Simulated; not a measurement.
# Lattice dynamics of LuPd3 (Pm-3m), part 2 of 2

Aim: the vibrations of LuPd3 (Pm-3m), their spectra, and whether the structure is stable.

DFT PBEsol, scalar-relativistic, plane waves, PAW.

So far. Step 3 (Tight relaxation): The forces vanish by symmetry and the pressure is 0.000 GPa, within the tolerances set. The cell now holds 16.22 Å³/atom. The relaxed cell has a = 4.018 Å (conventional setting).

## Step 4: Modes at Γ

The zone centre comes first: it holds the modes that light can see, as far as symmetry allows. No field response is asked, since the mesh shows no gap.

Contents of input.yaml:

```yaml
crystal:
  lattice:
    - [4.0179002458, 0.0, 0.0]
    - [0.0, 4.0179002458, 0.0]
    - [0.0, 0.0, 4.0179002458]
  atoms:
    - { symbol: Lu, position: [0.0, 0.0, 0.0] }
    - { symbol: Pd, position: [0.0, 0.5, 0.5] }
    - { symbol: Pd, position: [0.5, 0.0, 0.5] }
    - { symbol: Pd, position: [0.5, 0.5, 0.0] }
kpoints:
  mp_grid: { grid: [12, 12, 12] }
hamiltonian:
  xc: pbesol
scf:
  occupations: { method: methfessel_paxton, width: 0.2 }
output:
  eigenvalues: true
phonons:
  method: dfpt
```

Started as:

```sh
> dft run input.yaml --threads 8 --pin off --max-ram 14336MiB --backend cpu --events-out ev --progress --plain --runs-dir out
```

Numbers of over 12 decimals in the logs are rounded to 6 here.

The program printed:

```text
zone centre: on kpoints.mp_grid the ground state, and the responses unless they are solved on pairs of k-points, stand on 343 of the mesh's 1728 k-points, reduced under 8 symmetry operations, with k and −k counted as one. Each operation leaves every solved displacement unchanged or reverses it
[...]
Crystal: 4 atoms, lattice volume = 64.863 Å³
Basis set: ecut = 420 eV, 1309 PW (Γ), exchange–correlation on 54×54×54 points (8 copies of the dense FFT grid, shifted against one another)
Bands: 48, of which v1, the nominal top of the filled ones, is band 40 counted from 1 (39 counted from 0)
Symmetry: 48 space group operations
k-points: 343 of 1728 (irreducible under 8 space group operations)
[...]
SCF iter   1: F=—  HF=-35335.008385 eV  |F-HF|=—  |Δ(HF+E_count)|=         —  Δρ=1.20e-2  dr2=1.16e-1  ethr=1.77e-3  ⟨swp⟩=6.0  Hψ=69609  notcnv=0
[...]
SCF iter  12: F=-35334.985671 eV  HF=-35334.985671 eV  |F-HF|=1.46e-11  |Δ(HF+E_count)|=    0.00e0  S|Δr|=    0.00e0  Δρ=5.13e-8  dr2=1.29e-12  ethr=1.00e-12  ⟨swp⟩=13.3  Hψ=112317  notcnv=0
SCF 1 converged in 12 iterations: F = -35334.985671 eV  dr2 = 1.29e-12
[...]
DFPT response loops at Γ: preconditioner auto → Kerker (q_TF=auto, 2.819 Å⁻¹) (partly filled bands, converged f_vac=0.000); β = 1.00, the filter's whole step (`scf.mixing.beta` (0.50) is not read by the response loops under this deck's `scf.mixing.preconditioner`; to damp them name `kerker` or `kerker_dos`, under which they read `scf.mixing.beta`, and type it under 1.00, their step now; both keys bind the ground state too); Broyden in place of MSR1
SCF converged after 12 iterations
[...]
Free energy (F): -35334.985671 eV
[...]
Internal energy: -35334.982347 eV  (E = F + TS)
E sigma→0 (E₀):  -35334.984840 eV
Entropy (-TS):   -0.003324 eV (-0.831 meV/atom)
Fermi energy:    19.498363 eV
[...]
--- Band table (eV; the first three rows and the last of 343) ---
  k-point 0: bands = [... 36 lower, 19.6062, 19.6062, 19.6062, 23.1093, 23.1093, 23.1093, 23.6828, 23.6828, ... 4 higher]
  k-point 1: bands = [... 36 lower, 19.4475, 19.4475, 19.6064, 22.4205, 23.1207, 23.1207, 23.6312, 24.0844, ... 4 higher]
  k-point 2: bands = [... 36 lower, 19.0450, 19.0450, 19.6067, 21.3479, 23.0544, 23.0544, 23.4860, 24.3813, ... 4 higher]
  k-point 342: bands = [... 36 lower, 19.2718, 19.2718, 20.3644, 21.1193, 21.1193, 21.1193, 22.6092, 22.6092, ... 4 higher]
--- Phonons (Γ-DFPT): 3 representative perturbations + reference, on 343 of 1728 k-points (Σ response iterations 9) ---
  k mesh reduced under 8 symmetry operations, with k and −k counted as one. Each operation leaves every solved displacement unchanged or reverses it
  ASR residual: 1.116e-4 → 0.000e0 eV/Å²; symmetrization residual: 2.054e-5 eV/Å²
  ASR residual per site (eV/Å²): 1.00e-4 1.12e-4 1.12e-4 1.12e-4
  Γ frequencies (cm⁻¹): 0.00 0.00 0.00 115.50 115.50 115.50 139.34 139.34 139.34 183.01 183.01 183.01
  non-analytic LO–TO correction: not included (Born effective charges unavailable; polar crystals: no LO–TO splitting at Γ)
```

Run time: 68 s. Hardware: 8 threads of Arm Neoverse V1, shared host; peak memory 3.1 GiB.

The column dr2 measures how far the density is from self-consistency, as an energy; F and HF (Harris–Foulkes) agree once it is small.

Numbers from this step:

| Item | Value |
| --- | --- |
| sum-rule residual before enforcement | 1.12e-4 eV/Å² |
| point group | m-3m |
| highest optical mode at the zone centre (no LO-TO term) | 183.0 cm⁻¹ |
| lowest optical zone-centre mode | 115.5 cm⁻¹ |

Patterns of degenerate modes are one choice out of their space. Modes at Γ, with each element's share of the kinetic energy:

```csv
mode,frequency (cm⁻¹),symmetry,Lu %,Pd %
1,0.0,acoustic,35,65
2,0.0,acoustic,35,65
3,0.0,acoustic,35,65
4,115.5,T1u,52,48
5,115.5,T1u,52,48
6,115.5,T1u,52,48
7,139.3,T2u,0,100
8,139.3,T2u,0,100
9,139.3,T2u,0,100
10,183.0,T1u,13,87
11,183.0,T1u,13,87
12,183.0,T1u,13,87
```

Displacements in mode 6 (115.5 cm⁻¹), the largest set to 1:
```
Lu1  0.00  0.84  0.60
Pd2  0.00 -0.19 -0.13
Pd3  0.00 -1.00 -0.13
Pd4  0.00 -0.19 -0.71
```

Displacements in mode 12 (183.0 cm⁻¹), the largest set to 1:
```
Lu1  0.00  0.04  0.48
Pd2  0.00 -0.08 -0.90
Pd3  0.00  0.09 -0.90
Pd4  0.00 -0.08  1.00
```

Before it was imposed, the acoustic sum rule was missed by 1.1e-4 eV/Å². Small misses are needed for a sound result but don't prove that mesh and cutoff are converged. The lowest optical mode is real, 116 cm⁻¹.

## Step 5: Response at finite wavevector

Stability and thermal properties need the whole zone. Linear response on a 2×2×2 q mesh gives force constants as far as a supercell of that size would.

input.yaml, as its differences from that of step 4:

```diff
@@ -20 +20,8 @@
   method: dfpt
+  qmesh: [2, 2, 2]
+  temperatures: { t_max: 1000, t_step: 50 }
+  qpath:
+    path:
+      - [[0.0, 0.0, 0.0], [0.0, 0.5, 0.0], [0.5, 0.5, 0.0], [0.0, 0.0, 0.0], [0.5, 0.5, 0.5], [0.0, 0.5, 0.0]]
+      - [[0.5, 0.5, 0.5], [0.5, 0.5, 0.0]]
+    npoints: 10
```

The program printed:

```text
[...]
Crystal: 4 atoms, lattice volume = 64.863 Å³
Basis set: ecut = 420 eV, 1309 PW (Γ), exchange–correlation on 54×54×54 points (8 copies of the dense FFT grid, shifted against one another)
Bands: 48, of which v1, the nominal top of the filled ones, is band 40 counted from 1 (39 counted from 0)
Symmetry: 48 space group operations
k-points: 84 of 1728
[...]
SCF iter   1: F=—  HF=-35335.008527 eV  |F-HF|=—  |Δ(HF+E_count)|=         —  Δρ=1.20e-2  dr2=1.16e-1  ethr=1.77e-3  ⟨swp⟩=6.0  Hψ=16928  notcnv=0
[...]
SCF iter  12: F=-35334.985671 eV  HF=-35334.985671 eV  |F-HF|=7.28e-12  |Δ(HF+E_count)|=    0.00e0  S|Δr|=    0.00e0  Δρ=4.86e-8  dr2=1.27e-12  ethr=1.00e-12  ⟨swp⟩=13.2  Hψ=27381  notcnv=0
SCF 1 converged in 12 iterations: F = -35334.985671 eV  dr2 = 1.27e-12
[...]
phonons: the bands overlap, so this run is a metal and interpolates without the dipole-dipole term. If the crystal is really an insulator or semiconductor, its LO-TO splitting is missing
NSCF: frozen V_eff on 84 k-points
WARN: eigensolver did not converge (k=0): 1 band(s) unlocked after 20 sweeps at ethr=1.56e-12 eV (storage-precision floor; scheduled 1.00e-12 eV) (lowest unlocked band 47, counted from 0; max residual 5.87e-2 eV among the unlocked bands, 5.87e-2 eV over every band; other slots of this pass that fall short are told together in one closing line; warning suppressed until the next SCF loop or pass starts)
WARN: eigensolver did not converge in 4 slots of this pass, the one above among them; of largest residual over every band (k=0): 1 band(s) unlocked (lowest unlocked band 47, counted from 0; max residual 5.87e-2 eV among the unlocked bands, 5.87e-2 eV over every band); of lowest unlocked band (k=0): band 47
[...]
DFPT response loops at q = (0, 0, 0) (fractional): preconditioner auto → Kerker (q_TF=auto, 2.819 Å⁻¹) (partly filled bands, converged f_vac=0.000); β = 1.00, the filter's whole step (`scf.mixing.beta` (0.50) is not read by the response loops under this deck's `scf.mixing.preconditioner`; to damp them name `kerker` or `kerker_dos`, under which they read `scf.mixing.beta`, and type it under 1.00, their step now; both keys bind the ground state too); Broyden in place of MSR1
[...]
SCF converged after 12 iterations
[...]
Free energy (F): -35334.985671 eV
[...]
Internal energy: -35334.982347 eV  (E = F + TS)
E sigma→0 (E₀):  -35334.984840 eV
Entropy (-TS):   -0.003324 eV (-0.831 meV/atom)
Fermi energy:    19.498363 eV
[...]
--- Band table (eV; the first three rows and the last of 84) ---
  k-point 0: bands = [... 36 lower, 19.6062, 19.6062, 19.6062, 23.1093, 23.1093, 23.1093, 23.6828, 23.6828, ... 4 higher]
  k-point 1: bands = [... 36 lower, 19.4475, 19.4475, 19.6064, 22.4205, 23.1207, 23.1207, 23.6312, 24.0844, ... 4 higher]
  k-point 2: bands = [... 36 lower, 19.0450, 19.0450, 19.6067, 21.3479, 23.0544, 23.0544, 23.4860, 24.3813, ... 4 higher]
  k-point 83: bands = [... 36 lower, 19.2718, 19.2718, 20.3644, 21.1193, 21.1193, 21.1193, 22.6092, 22.6092, ... 4 higher]
--- Phonons (Γ-DFPT): 3 representative perturbations + reference (Σ response iterations 9) ---
  ASR residual: 1.193e-4 → 0.000e0 eV/Å²; symmetrization residual: 1.989e-5 eV/Å²
  ASR residual per site (eV/Å²): 9.75e-5 1.19e-4 1.19e-4 1.19e-4
[...]
--- Phonons (arbitrary-q DFPT): 4 irreducible q on the 2×2×2 mesh ---
  q = [0.0000, 0.0000, 0.0000] (star 1, of the zone-centre solve; hermiticity 5.37e-6, symmetrization 1.85e-11): -0.00 -0.00 -0.00 115.50 115.50 115.50 139.34 139.34 139.34 183.01 183.01 183.01
  q = [0.0000, 0.0000, -0.5000] (star 3, 7 solved perturbations in 2107 linear systems a pass and spin channel, the states on 343 of 1728 k-point pairs; hermiticity 5.00e-6, symmetrization 3.76e-12): 83.87 83.87 101.07 101.07 122.15 134.33 140.76 148.23 150.26 150.26 164.78 164.78
[...]
sum rule: each row above includes the acoustic sum rule's correction from the zone centre's row sums; it moved no ω² by more than (0.55 cm⁻¹)²
  mesh force constants: q→R imaginary residual 1.53e-17; ASR residual 1.193e-4 → 0.000e0 eV/Å²; symmetrization residual 1.332e-14 eV/Å²
  interpolated dispersion: 62 rows × 12 modes
  density of states and harmonic sums: on the 16×16×16 q-mesh, interpolated from the force constants of a 2×2×2 supercell (no non-analytic term)
  largest difference from the sums on the solved wave vectors: F 9.11e-2 eV, S 1.23e-4 and C_V 3.23e-5 eV/K
  zero-point energy: 0.093916 eV/cell   skipped modes (ω ≤ 0): 3   left out of the sums: 6.10e-5 of the cell's modes: C_V's classical limit lies that fraction below 3 k_B per atom; for a crystal, a wire or a layer, F and S can be off by more, and a phonons.interpolated_qmesh denser along its periods is the remedy for the sampling
```

Elapsed: 5 min, on 8 threads; peak memory 2.8 GiB; 38 min of CPU time.

Numbers from this step:

| Property | Result |
| --- | --- |
| sum-rule residual before enforcement | 1.19e-4 eV/Å² |
| lowest frequency on the path | 0 cm⁻¹ |
| highest frequency on the path or at a solved wavevector | 194.9 cm⁻¹ |
| mean frequency | 126.2 cm⁻¹ |
| Debye temperature (second moment) | 244 K |
| logarithmic mean frequency | 120.5 cm⁻¹ |
| lowest mode on the q mesh (acoustic modes at Γ apart) | 75.39 cm⁻¹ |
| zero-point energy per atom | 23.48 meV |
| heat capacity at 300 K | 24.14 J/(mol atoms K) |
| vibrational entropy at 300 K | 39.02 J/(mol atoms K) |

Frequencies (cm⁻¹) solved at each irreducible wavevector; negative means imaginary. Frequencies by wavevector, by row:

```csv
q in reciprocal lattice units,star,mode 1,mode 2,mode 3,mode 4,mode 10,mode 11,mode 12
0 0 0,1,0,0,0,115.5,183,183,183
0 0 -0.5,3,83.9,83.9,101.1,101.1,150.3,164.8,164.8
0 -0.5 -0.5,3,87.6,89.1,89.1,102.7,158.4,168.8,173.1
-0.5 -0.5 -0.5,1,75.4,75.4,75.4,85.2,185.7,185.7,194.9
```

Interpolated from a 2×2×2 q mesh, rough between the solved points. The phonon branches at the labelled points (cm⁻¹):

```csv
point,branch 1,branch 2,branch 3,branch 4,branch 9,branch 10,branch 11,branch 12
Γ,0,0,0,116,139,183,183,183
halfway,51,51,81,115,141,175,176,176
X,84,84,101,101,150,150,165,165
halfway,86,90,95,109,153,156,166,169
M,88,89,89,103,158,158,169,173
halfway,60,70,104,111,153,169,169,176
Γ,0,0,0,116,139,183,183,183
halfway,69,69,106,106,141,172,172,181
R,75,75,75,85,186,186,186,195
halfway,84,92,92,96,164,168,175,182
X,84,84,101,101,150,150,165,165
jump to R,75,75,75,85,186,186,186,195
halfway,84,84,86,93,176,176,180,186
M,88,89,89,103,158,158,169,173
```

Tetrahedra on a 16×16×16 mesh, mean over bins of 2 cm-1. Interpolated from a 2×2×2 q mesh, rough between the solved points. Phonon density of states against wavenumber; read off at these points:

```csv
wavenumber (cm⁻¹),phonon density of states (1/cm⁻¹/cell)
1.0,0
7.0,8.0e-5
15.0,6.7e-4
21.0,0.00134
27.0,0.00246
35.0,0.00442
41.0,0.00657
47.0,0.00918
55.0,0.0143
61.0,0.0194
67.0,0.0276
75.0,0.0467
81.0,0.114
83.0,0.118
87.0,0.0793
95.0,0.0876
101.0,0.124
103.0,0.159
109.0,0.128
115.0,0.196
121.0,0.109
129.0,0.0771
135.0,0.0730
139.0,0.130
141.0,0.0999
149.0,0.0517
155.0,0.0617
161.0,0.0619
169.0,0.160
171.0,0.185
175.0,0.158
181.0,0.0887
189.0,0.0116
195.0,6.0e-4
```

The partial phonon density of states has structure finer than the step of the table below, so its rows give means over 5 cm⁻¹, whole bins alone (the curve runs from -10 to 210 cm⁻¹). Peaks (cm⁻¹: height): Lu 82.8: 0.0615, 114.7: 0.0518, 170.1: 0.0230; Pd 114.7: 0.105, 139.6: 0.100, 171.5: 0.151.

Phonopy on the run's constants, 15x15x15 mesh, Gaussian sigma 2.0 cm-1. Interpolated from a 2×2×2 q mesh, rough between the solved points. Table of partial phonon density of states by wavenumber; means over each step; values in 1/cm⁻¹/cell:

```csv
wavenumber (cm⁻¹),Lu,Pd
-5,9.1e-6,1.6e-5
0,4.5e-5,8.7e-5
5,6.9e-6,1.2e-5
10,6.1e-5,1.1e-4
15,3.2e-4,5.8e-4
20,5.6e-4,0.00102
25,5.4e-4,9.6e-4
30,0.00157,0.00278
35,0.00140,0.00249
40,0.00226,0.00388
45,0.00329,0.00567
50,0.00382,0.00642
55,0.00612,0.00993
60,0.00656,0.0105
65,0.0104,0.0156
70,0.0136,0.0195
75,0.0255,0.0284
80,0.0496,0.0406
85,0.0524,0.0457
90,0.0397,0.0464
95,0.0371,0.0556
100,0.0418,0.0785
105,0.0492,0.0940
110,0.0466,0.0961
115,0.0482,0.100
120,0.0255,0.0792
125,0.00834,0.0684
130,0.00507,0.0693
135,0.00638,0.0766
140,0.00834,0.0937
145,0.00893,0.0716
150,0.00744,0.0584
155,0.00814,0.0547
160,0.0116,0.0565
165,0.0170,0.0885
170,0.0221,0.138
175,0.0169,0.138
180,0.0103,0.0950
185,0.00309,0.0337
190,2.2e-4,0.0106
195,5.8e-6,0.00249
200,0,7.8e-5
205,0,0
```

Harmonic thermodynamic functions per atom, from the density of states. Interpolated from a 2×2×2 q mesh, rough between the solved points. Thermodynamic functions, by row:

```csv
T (K),F_vib (meV/atom),S (J/mol-atom/K),C_V (J/mol-atom/K)
0,23.48,0,0
50,22.87,4.36,9.847
100,17.94,14.54,18.92
200,-5.47,29.4,23.19
300,-41.23,39.02,24.14
400,-85.46,46.02,24.48
500,-136.1,51.5,24.65
600,-191.9,56,24.74
700,-251.9,59.82,24.79
800,-315.7,63.13,24.83
900,-382.7,66.06,24.85
1000,-452.5,68.68,24.87
```

Harmonic mean-square displacement, third of the trace. Interpolated from a 2×2×2 q mesh, rough between the solved points. Mean square displacements, by row:

```csv
T (K),Lu1 U_eq (Å²),Pd2 U_eq (Å²),Pd3 U_eq (Å²),Pd4 U_eq (Å²)
0,9.90e-4,0.00132,0.00132,0.00132
100,0.00183,0.00214,0.00214,0.00214
300,0.00491,0.00546,0.00546,0.00546
600,0.00971,0.01073,0.01073,0.01073
```

Symmetry leaves 4 wavevectors to solve. The lowest mode among them, the acoustic zeros apart, lies at q = (-0.5, -0.5, -0.5) and is real, 75.4 cm⁻¹.

## Step 6: What came out

```json
{
  "space group after relaxation (within 0.01 Å)": "Pm-3m",
  "volume per atom": "16.2 Å³",
  "electronic character": "no gap on this mesh",
  "highest optical mode at the zone centre (no LO-TO term)": "183 cm⁻¹",
  "lowest optical zone-centre mode": "116 cm⁻¹",
  "lowest mode on the q mesh (acoustic modes at Γ apart)": "75.4 cm⁻¹",
  "highest frequency on the path or at a solved wavevector": "195 cm⁻¹",
  "zero-point energy per atom": "23.5 meV",
  "heat capacity at 300 K": "24.1 J/(mol atoms K)",
  "vibrational entropy at 300 K": "39.0 J/(mol atoms K)",
  "Debye temperature (second moment)": "244 K",
  "imaginary modes on the 2×2×2 q mesh": "none"
}
```

In words: The structure is a minimum as far as tested: no mode is imaginary at the 4 irreducible wavevectors of the 2×2×2 mesh, and the softest away from the acoustic zeros lies at 75 cm⁻¹. The optical modes at Γ span 116 to 183 cm⁻¹. The highest mode in this list at Γ, 183.0 cm⁻¹, is mostly motion of Pd (87 % of the kinetic energy). The q mesh stands for a supercell only 8.0 Å across, so branches between the solved wavevectors are rough. With no gap, or one that is small against the smearing, the frequencies hang on the k mesh and the smearing, most of all near Kohn anomalies. The phonon runs are without spin polarisation, although the cell has an odd electron count. Spin-orbit coupling is left out, which can matter for the heavy elements here. A phonon run warned that its eigensolver left some bands unconverged in a pass. These are harmonic frequencies at zero temperature: anharmonic shifts, linewidths and thermal expansion are left out.

[Logs are printed without paths, hosts, clocks, repeated set-up lines and the standing remarks that a program may print on its own settings, such as how far it seeks lower states.]

[Hosts, paths, dates, database ids (printed as entryN), source tags and the programs' standing remarks are cut or masked in the printed files.]
